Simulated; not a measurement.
# Magnetic state of Fe3Ge from several starts

Aim: find out whether Fe3Ge carries moments, and which collinear order costs least.

Method: PBEsol; plane-wave spin-polarised DFT, collinear, default PAW files, self-consistent single point.

## 1. Starting point

Symmetry: P6_3/mmc, No. 194, hexagonal system. Conventional cell: a = 5.169 Å, b = 5.169 Å, c = 4.222 Å, α = 90.00°, β = 90.00°, γ = 120.00°. Fe has 8 Fe at 2.50 to 2.67 Å and 4 Ge at 2.58 to 2.61 Å nearest. Nearest to Ge lie 12 Fe at 2.58 to 2.61 Å. Farther neighbours are not listed.

## 2. Run 1 (ferro ++++++)

The density is converged from the given moments; the state reached depends on that start.

All moments start parallel, the simplest order.

File input.yaml:

```yaml
crystal:
  lattice:
    - [5.169, 0.0, 0.0]
    - [-2.5845, 4.4764853122, 0.0]
    - [0.0, 0.0, 4.222]
  atoms:
    - { symbol: Fe, position: [0.839, 0.678, 0.25], spin: 2.8 }
    - { symbol: Fe, position: [0.161, 0.839, 0.75], spin: 2.8 }
    - { symbol: Fe, position: [0.322, 0.161, 0.25], spin: 2.8 }
    - { symbol: Fe, position: [0.161, 0.322, 0.75], spin: 2.8 }
    - { symbol: Fe, position: [0.839, 0.161, 0.25], spin: 2.8 }
    - { symbol: Fe, position: [0.678, 0.839, 0.75], spin: 2.8 }
    - { symbol: Ge, position: [0.3333333333, 0.6666666667, 0.25] }
    - { symbol: Ge, position: [0.6666666667, 0.3333333333, 0.75] }
magnetization:
  spin_polarized: true
kpoints:
  mp_grid: { grid: [8, 8, 10] }
hamiltonian:
  xc: pbesol
scf:
  occupations: { method: fermi_dirac, width: 0.15 }
  lower_state_search: "off"
checkpoint:
  write: ground.run
  compress: false
  write_wavefunctions: false
  write_every: 100000
```

Command:

```
$ dft run input.yaml --threads 8 --pin off --max-ram 15360MiB --backend cpu --events-out ev --progress --plain --runs-dir out
```

Numbers of over 12 decimals in the logs are rounded to 6 here.

The program printed:

```text
band count auto-derived: 86 (N_el = 124.0; filled up to band 62; 85 by the electrons, moments and atoms)
Engine: dft, aarch64-unknown-linux-gnu
Pseudopotentials: kind: paw
Pseudopotential: Fe, paw, valence charge 16, recommended cutoff 420 eV (normal), Fe.paw
Pseudopotential: Ge, paw, valence charge 14, recommended cutoff 420 eV (normal), Ge.paw
Functional definition: PBEsol
  exchange = pbesol_x
  correlation = pbesol_c
Crystal: 8 atoms, lattice volume = 97.693 Å³
Basis set: ecut = 420 eV, 1881 PW (Γ)
Bands: 86, of which v1, the nominal top of the filled ones, is band 62 counted from 1 (61 counted from 0)
Symmetry: 24 space group operations
Space group: P63/mmc (ITA 194), of the structure as read, at distance tolerance 4.6e-5 Å
Magnetic group: BNS 194.263 (UNI 1493), of the structure as read, at distance tolerance 4.6e-5 Å
k-points: 60 of 640
Non-local potential: Fe, projectors of the file, l = 0: 3, l = 1: 2, l = 2: 3, l = 3: 1
Non-local potential: Ge, projectors of the file, l = 0: 2, l = 1: 2, l = 2: 3, l = 3: 1
PAW form: soft (Blöchl's): semilocal exchange-correlation on the pseudo side does not see the compensation charge
PAW frozen core: Fe, regenerated for the run's functional, and the local potential with it (the file was generated under x = pbe(κ = 0.804, μ = 0.219515), c = pbe(β = 0.066725))
PAW frozen core: Ge, regenerated for the run's functional, and the local potential with it (the file was generated under x = pbe(κ = 0.804, μ = 0.219515), c = pbe(β = 0.066725))
PAW one-centre angular grid: Fe, 590 points (default); XC on 64 Gauss nodes
PAW one-centre angular grid: Ge, 590 points (default); XC on 64 Gauss nodes
Initial density: superposition of atomic densities (chi_scale 0.1, normalization cell)
Starting moments: Σ|m| = 16.8 μB on 6 of 8 sites
Initial wavefunctions: pseudopotential atomic-orbital guess
Functional: x = pbesol(κ = 0.804, μ = 0.123457), c = pbesol(β = 0.046)
iter 1 solved again at ethr=2.94e-3 eV; its pass at ethr=3.10e-3 eV (dr2=3.65e0 eV) is discarded
SCF iter   1: F=—  HF=-35201.259312 eV  |F-HF|=—  |Δ(HF+E_count)|=         —  Δρ=4.26e-2 (↑4.26e-2 ↓4.04e-2)  dr2=3.66e0  dr2_m=1.08e0  M=13.407 μB ∫|m|=13.910 μB  β_m=0.30  ethr=2.94e-3  ⟨swp⟩=1.6  Hψ=44579  notcnv=0
preconditioner: auto → Kerker (q_TF=auto, 2.839 Å⁻¹)  [metal: Δε(μ)=0.002 eV  Ē_g=13.641 eV  σ=0.150 eV  W_gap=0.00  n_scr=32 (ndim 8)  ℏωp=32.8 eV  f_vac=0.000  D(μ)=5.99/eV (n_scr^D=70)]
spin=Collinear: Kerker preconditioning applied to the charge; magnetization (m = ρ↑ − ρ↓) channel mixes plain (no charge-response kernel on spin).
SCF iter   2: F=—  HF=-35201.273833 eV  |F-HF|=—  |Δ(HF+E_count)|=   1.45e-2  Δρ=3.46e-2 (↑3.46e-2 ↓2.98e-2)  dr2=2.27e0  dr2_m=6.19e-1  M=13.239 μB ∫|m|=13.837 μB  β_m=0.30  ethr=2.94e-3  ⟨swp⟩=2.0  Hψ=12239  notcnv=0
SCF iter   3: F=—  HF=-35200.869884 eV  |F-HF|=—  |Δ(HF+E_count)|=   4.04e-1  Δρ=1.82e-2 (↑1.72e-2 ↓1.82e-2)  dr2=3.27e-2  dr2_m=2.72e-1  M=13.249 μB ∫|m|=13.897 μB  β_m=0.30  ethr=1.83e-3  ⟨swp⟩=3.0  Hψ=17310  notcnv=0  defer=104
SCF iter   4: F=—  HF=-35200.977648 eV  |F-HF|=—  |Δ(HF+E_count)|=   1.08e-1  Δρ=1.48e-2 (↑1.28e-2 ↓1.48e-2)  dr2=2.05e-2  dr2_m=1.62e-1  M=13.137 μB ∫|m|=13.845 μB  β_m=0.30  ethr=2.64e-5  ⟨swp⟩=2.7  Hψ=17562  notcnv=0  defer=109
SCF iter   5: F=—  HF=-35201.037695 eV  |F-HF|=—  |Δ(HF+E_count)|=   6.00e-2  Δρ=1.10e-2 (↑1.02e-2 ↓1.10e-2)  dr2=3.39e-3  dr2_m=9.81e-2  M=13.055 μB ∫|m|=13.804 μB  β_m=0.30  ethr=1.65e-5  ⟨swp⟩=2.0  Hψ=14140  notcnv=0  defer=109
SCF iter   6: F=—  HF=-35201.076309 eV  |F-HF|=—  |Δ(HF+E_count)|=   3.86e-2  Δρ=8.38e-3 (↑8.38e-3 ↓8.31e-3)  dr2=3.87e-4  dr2_m=6.22e-2  M=12.979 μB ∫|m|=13.762 μB  β_m=0.30  ethr=2.74e-6  ⟨swp⟩=2.1  Hψ=15735  notcnv=0  defer=109
SCF iter   7: F=—  HF=-35201.099930 eV  |F-HF|=—  |Δ(HF+E_count)|=   2.36e-2  Δρ=6.65e-3 (↑6.65e-3 ↓6.57e-3)  dr2=1.23e-4  dr2_m=3.91e-2  M=12.921 μB ∫|m|=13.729 μB  β_m=0.30  ethr=3.12e-7  ⟨swp⟩=2.0  Hψ=17559  notcnv=0  defer=109
Mixer restart at iter 7: flushing history
spin-set hold released at iteration 7 (site moments contracting): the magnetisation degrees of freedom join the quasi-Newton model from the next iteration; the mixer history was flushed
SCF iter   8: F=—  HF=-35201.113399 eV  |F-HF|=—  |Δ(HF+E_count)|=   1.35e-2  Δρ=5.39e-3 (↑5.39e-3 ↓5.22e-3)  dr2=1.22e-4  dr2_m=2.52e-2  M=12.874 μB ∫|m|=13.699 μB  β_m=0.60  ethr=9.89e-8  ⟨swp⟩=2.0  Hψ=17655  notcnv=0  defer=109
SCF iter   9: F=—  HF=-35201.131866 eV  |F-HF|=—  |Δ(HF+E_count)|=   1.85e-2  Δρ=1.26e-3 (↑7.99e-4 ↓1.26e-3)  dr2=2.16e-4  dr2_m=9.35e-4  M=12.705 μB ∫|m|=13.581 μB  β_m=0.82  ethr=9.86e-8  ⟨swp⟩=3.0  Hψ=20183  notcnv=0  defer=109
SCF iter  10: F=—  HF=-35201.132447 eV  |F-HF|=—  |Δ(HF+E_count)|=   5.80e-4  Δρ=1.14e-3 (↑1.14e-3 ↓2.61e-4)  dr2=1.17e-3  dr2_m=1.92e-4  M=12.667 μB ∫|m|=13.538 μB  β_m=0.69  ethr=9.86e-8  ⟨swp⟩=2.3  Hψ=18017  notcnv=0  defer=109
SCF iter  11: F=—  HF=-35201.132193 eV  |F-HF|=—  |Δ(HF+E_count)|=   2.54e-4  Δρ=2.38e-4 (↑8.91e-5 ↓2.38e-4)  dr2=5.19e-5  dr2_m=1.37e-5  M=12.657 μB ∫|m|=13.527 μB  β_m=0.77  ethr=9.86e-8  ⟨swp⟩=2.2  Hψ=17908  notcnv=0  defer=109
SCF iter  12: F=—  HF=-35201.132200 eV  |F-HF|=—  |Δ(HF+E_count)|=   7.73e-6  Δρ=6.55e-5 (↑2.64e-5 ↓6.55e-5)  dr2=2.07e-6  dr2_m=1.65e-6  M=12.654 μB ∫|m|=13.521 μB  β_m=0.89  ethr=4.18e-8  ⟨swp⟩=2.0  Hψ=12771  notcnv=0  defer=109
SCF iter  13: F=—  HF=-35201.132203 eV  |F-HF|=—  |Δ(HF+E_count)|=   2.47e-6  Δρ=1.50e-5 (↑1.17e-5 ↓1.50e-5)  dr2=3.07e-7  dr2_m=2.84e-8  M=12.653 μB ∫|m|=13.519 μB  β_m=0.74  ethr=1.67e-9  ⟨swp⟩=2.0  Hψ=14150  notcnv=0  defer=109
SCF iter  14: F=—  HF=-35201.132202 eV  |F-HF|=—  |Δ(HF+E_count)|=   4.82e-7  Δρ=7.61e-6 (↑7.61e-6 ↓7.14e-6)  dr2=1.31e-7  dr2_m=2.83e-9  M=12.653 μB ∫|m|=13.519 μB  β_m=0.86  ethr=8.06e-11  ⟨swp⟩=3.3  Hψ=19895  notcnv=0
SCF iter  15: F=-35201.132202 eV  HF=-35201.132202 eV  |F-HF|=1.75e-10  |Δ(HF+E_count)|=   1.58e-8  Δρ=1.03e-6 (↑9.44e-7 ↓1.03e-6)  dr2=2.08e-9  dr2_m=3.04e-11  M=12.653 μB ∫|m|=13.519 μB  ethr=8.06e-11  ⟨swp⟩=2.0  Hψ=18333  notcnv=0
SCF 1 converged in 15 iterations: F = -35201.132202 eV  dr2 = 2.08e-9
  greatest PAW one-centre occupation: 1.002 electrons in one spin orbital (limit 2), on the Fe atom at site 5 (counted from 0), in its partial waves of l = 1
SCF converged after 15 iterations
Magnetization: 12.6534 μB (68.3267 up, 55.6733 down)
Absolute magnetization: 13.5230 μB (∫|ρ↑−ρ↓|, with the PAW one-centre terms)
Spin contamination: 0.2163 ħ² per cell (⟨S²⟩ above its minimum at these occupations)
Per-site moments (μB) at R_I (Å): [(2.148858, 1.029859), (2.148858, 1.029859), (2.148858, 1.029859), (2.148858, 1.029859), (2.148858, 1.029859), (2.148858, 1.029859), (-0.103783, 1.066312), (-0.103783, 1.066312)]
Free energy (F): -35201.132202 eV
Harris-Foulkes:  -35201.132202 eV  (|F-HF|=1.75e-10)
Internal energy: -35200.630217 eV  (E = F + TS)
E sigma→0 (E₀):  -35200.881210 eV
Entropy (-TS):   -0.501985 eV (-62.748 meV/atom)
Fermi energy:    17.631110 eV
--- Per-component energies (eV) ---
  E_band       = -1424.510338
  E_kinetic    = 2332.461936
  E_local      = -16602.997148  (includes V_loc(G=0)·N_el)
  E_nonlocal   = 2169.789189
  E_hartree    = 7070.081263
  E_xc         = -853.302307
  E_vxc        = -1039.102281  (∫ρ·V_xc dr)
  E_paw        = -11976.023208  (= ΣΔE_a)
  E_vpaw       = -2424.824195  (= ΣTr[D̂ρ^β])
  E_aug_tail   = 0.005721  (compensation charges beyond the density's cutoff)
  E_ewald      = -17343.556747
  E_core_change = 2.911082  (= ΣΔE_core)
  E_smearing   = -0.501985  (= −TS)
  E_closure    = 0.000000  (closes the sum)
  Σ components = -35201.132202   (vs F -35201.132202, Δ=0.00e0)
```

Run time: 11 s. Hardware: 8 threads of Arm Neoverse V2, shared host; peak memory 1.1 GiB; 79 s of CPU time.

Site moment by atom:

```
atom  site moment (μB)
 Fe1              2.15
 Fe2              2.15
 Fe3              2.15
 Fe4              2.15
 Fe5              2.15
 Fe6              2.15
 Ge7             -0.10
 Ge8             -0.10
```

The run ends ferromagnetic, with moments up to 2.15 μB.

## 3. Order 2, typed as antiferro ++−+−−

Now an order with opposed moments, at the same cutoff and smearing.

input.yaml, the sections that differ from step 2:

```yaml
crystal:
  lattice:
    - [5.169, 0.0, 0.0]
    - [-2.5845, 4.4764853122, 0.0]
    - [0.0, 0.0, 4.222]
  atoms:
    - { symbol: Fe, position: [0.839, 0.678, 0.25], spin: 2.8 }
    - { symbol: Fe, position: [0.161, 0.839, 0.75], spin: 2.8 }
    - { symbol: Fe, position: [0.322, 0.161, 0.25], spin: -2.8 }
    - { symbol: Fe, position: [0.161, 0.322, 0.75], spin: 2.8 }
    - { symbol: Fe, position: [0.839, 0.161, 0.25], spin: -2.8 }
    - { symbol: Fe, position: [0.678, 0.839, 0.75], spin: -2.8 }
    - { symbol: Ge, position: [0.3333333333, 0.6666666667, 0.25] }
    - { symbol: Ge, position: [0.6666666667, 0.3333333333, 0.75] }
# magnetization, kpoints, hamiltonian, scf, checkpoint: as in step 2
```

The program printed:

```text
[...]
Crystal: 8 atoms, lattice volume = 97.693 Å³
Basis set: ecut = 420 eV, 1881 PW (Γ)
Bands: 86, of which v1, the nominal top of the filled ones, is band 62 counted from 1 (61 counted from 0)
Symmetry: 2 space group operations
[...]
k-points: 204 of 640 (time reversal used)
[...]
Starting moments: Σ|m| = 16.8 μB on 6 of 8 sites
Starting magnetic order: altermagnet, d-wave, planar spin-momentum locking; spin-degenerate planes through Γ normal to [1 -1 0], [1 1 0] of the run's lattice
[...]
SCF iter  32: F=-35200.225636 eV  HF=-35200.225636 eV  |F-HF|=2.85e-9  |Δ(HF+E_count)|=   8.16e-9  Δρ=2.19e-6 (↑2.11e-6 ↓2.19e-6)  dr2=5.70e-9  dr2_m=2.63e-9  M=-0.000 μB ∫|m|=11.066 μB  ethr=8.06e-11  ⟨swp⟩=1.0  Hψ=69228  notcnv=0
SCF 1 converged in 32 iterations: F = -35200.225636 eV  dr2 = 5.70e-9
[...]
SCF converged after 32 iterations
Magnetization: -0.0003 μB (61.9998 up, 62.0002 down)
Absolute magnetization: 11.0706 μB (∫|ρ↑−ρ↓|, with the PAW one-centre terms)
[...]
Per-site moments (μB) at R_I (Å): [(1.756320, 1.029859), (1.781041, 1.029859), (-1.733950, 1.029859), (1.733787, 1.029859), (-1.781078, 1.029859), (-1.756459, 1.029859), (0.00100748, 1.066312), (-0.00100385, 1.066312)]
Free energy (F): -35200.225636 eV
[...]
Internal energy: -35199.357875 eV  (E = F + TS)
E sigma→0 (E₀):  -35199.791756 eV
Entropy (-TS):   -0.867761 eV (-108.470 meV/atom)
Fermi energy:    17.562278 eV
[...]
```

It took 1.7 min on 8 threads; peak memory 2.4 GiB.

Site moment by atom:

```
atom  site moment (μB)
 Fe1              1.76
 Fe2              1.78
 Fe3             -1.73
 Fe4              1.73
 Fe5             -1.78
 Fe6             -1.76
 Ge7              0.00
 Ge8              0.00
```

The run ends antiferromagnetic, with moments up to 1.78 μB, 113 meV an atom above the first run in free energy.

## 4. Order 3, typed as antiferro q=(0,1/2,0) +−+−+−+−+−+−

Wavevectors q are in fractions of the reciprocal vectors of the first cell as typed.

This order needs a doubled cell of 16 atoms.

File input.yaml:

```yaml
crystal:
  lattice:
    - [5.169, 0.0, 0.0]
    - [-5.169, 8.9529706244, 0.0]
    - [0.0, 0.0, 4.222]
  atoms:
    - { symbol: Fe, position: [0.839, 0.339, 0.25], spin: 2.8 }
    - { symbol: Fe, position: [0.839, 0.839, 0.25], spin: -2.8 }
    - { symbol: Fe, position: [0.161, 0.4195, 0.75], spin: 2.8 }
    - { symbol: Fe, position: [0.161, 0.9195, 0.75], spin: -2.8 }
    - { symbol: Fe, position: [0.322, 0.0805, 0.25], spin: 2.8 }
    - { symbol: Fe, position: [0.322, 0.5805, 0.25], spin: -2.8 }
    - { symbol: Fe, position: [0.161, 0.161, 0.75], spin: 2.8 }
    - { symbol: Fe, position: [0.161, 0.661, 0.75], spin: -2.8 }
    - { symbol: Fe, position: [0.839, 0.0805, 0.25], spin: 2.8 }
    - { symbol: Fe, position: [0.839, 0.5805, 0.25], spin: -2.8 }
    - { symbol: Fe, position: [0.678, 0.4195, 0.75], spin: 2.8 }
    - { symbol: Fe, position: [0.678, 0.9195, 0.75], spin: -2.8 }
    - { symbol: Ge, position: [0.3333333333, 0.3333333334, 0.25] }
    - { symbol: Ge, position: [0.3333333333, 0.8333333333, 0.25] }
    - { symbol: Ge, position: [0.6666666667, 0.1666666666, 0.75] }
    - { symbol: Ge, position: [0.6666666667, 0.6666666666, 0.75] }
magnetization:
  spin_polarized: true
kpoints:
  mp_grid: { grid: [8, 4, 10] }
hamiltonian:
  xc: pbesol
scf:
  occupations: { method: fermi_dirac, width: 0.15 }
  lower_state_search: "off"
checkpoint:
  write: ground.run
  compress: false
  write_wavefunctions: false
  write_every: 100000
```

The program printed:

```text
[...]
Crystal: 16 atoms, lattice volume = 195.385 Å³
Basis set: ecut = 420 eV, 3811 PW (Γ)
Bands: 171, of which v1, the nominal top of the filled ones, is band 124 counted from 1 (123 counted from 0)
Symmetry: 8 space group operations
[...]
k-points: 78 of 320
[...]
Starting moments: Σ|m| = 33.6 μB on 12 of 16 sites
[...]
Free energy (F): -70401.264107 eV
[...]
Internal energy: -70399.862937 eV  (E = F + TS)
E sigma→0 (E₀):  -70400.563522 eV
Entropy (-TS):   -1.401170 eV (-87.573 meV/atom)
Fermi energy:    17.540796 eV
[...]
[key lines of the parts left out:]
SCF converged after 26 iterations
Magnetization: 0.0000 μB (124.0000 up, 124.0000 down)
```

Elapsed: 1.8 min, on 8 threads; peak memory 4 GiB; 13 min of CPU time.

Site moment by atom:

```csv
atom,site moment (μB)
Fe1,1.96
Fe2,-1.96
Fe3,1.89
Fe4,-1.89
Fe5,1.89
Fe6,-1.89
Fe7,1.96
Fe8,-1.96
Fe9,1.89
Fe10,-1.89
Fe11,1.89
Fe12,-1.89
Ge13,-0.05
Ge14,0.05
Ge15,-0.05
Ge16,0.05
```

The run ends antiferromagnetic, with moments up to 1.96 μB, 62.5 meV an atom above the first run in free energy.

## 5. Run 4 (antiferro +−+−+−)

A self-consistent run from these starting moments shows which magnetic state they lead to.

input.yaml, the sections that differ from step 4:

```yaml
crystal:
  lattice:
    - [5.169, 0.0, 0.0]
    - [-2.5845, 4.4764853122, 0.0]
    - [0.0, 0.0, 4.222]
  atoms:
    - { symbol: Fe, position: [0.839, 0.678, 0.25], spin: 2.8 }
    - { symbol: Fe, position: [0.161, 0.839, 0.75], spin: -2.8 }
    - { symbol: Fe, position: [0.322, 0.161, 0.25], spin: 2.8 }
    - { symbol: Fe, position: [0.161, 0.322, 0.75], spin: -2.8 }
    - { symbol: Fe, position: [0.839, 0.161, 0.25], spin: 2.8 }
    - { symbol: Fe, position: [0.678, 0.839, 0.75], spin: -2.8 }
    - { symbol: Ge, position: [0.3333333333, 0.6666666667, 0.25] }
    - { symbol: Ge, position: [0.6666666667, 0.3333333333, 0.75] }
kpoints:
  mp_grid: { grid: [8, 8, 10] }
# magnetization, hamiltonian, scf, checkpoint: as in step 4
```

The program printed:

```text
[...]
Crystal: 8 atoms, lattice volume = 97.693 Å³
Basis set: ecut = 420 eV, 1881 PW (Γ)
Bands: 86, of which v1, the nominal top of the filled ones, is band 62 counted from 1 (61 counted from 0)
Symmetry: 12 space group operations
[...]
k-points: 60 of 640 (time reversal used)
[...]
Starting moments: Σ|m| = 16.8 μB on 6 of 8 sites
[...]
Per-site moments (μB) at R_I (Å): [(1.874185, 1.029859), (-1.874206, 1.029859), (1.874185, 1.029859), (-1.874206, 1.029859), (1.874185, 1.029859), (-1.874206, 1.029859), (-0.00879757, 1.066312), (0.00879939, 1.066312)]
Free energy (F): -35200.456767 eV
[...]
Internal energy: -35199.683119 eV  (E = F + TS)
E sigma→0 (E₀):  -35200.069943 eV
Entropy (-TS):   -0.773648 eV (-96.706 meV/atom)
Fermi energy:    17.625012 eV
[...]
[key lines of the parts left out:]
SCF converged after 17 iterations
Magnetization: -0.0001 μB (62.0000 up, 62.0000 down)
```

The job ended after 20 s (8 threads; peak memory 1.1 GiB; 2.6 min of CPU time).

The run ends antiferromagnetic, with moments up to 1.87 μB, 84.4 meV an atom above the first run in free energy.

(Part 1 of 2 ends here.)

[Logs and program files are shortened in this print: banners, set-up blocks, solver, clock and traceback lines can be left out without a mark of their own.]

[Logs are printed without paths, hosts, clocks, repeated set-up lines and the standing remarks that a program may print on its own settings, such as how far it seeks lower states.]

[Hosts, paths, dates, database ids (printed as entryN), source tags and the programs' standing remarks are cut or masked in the printed files.]

[Where a cell is said to come from a database of computed structures, the database is the Materials Project.]
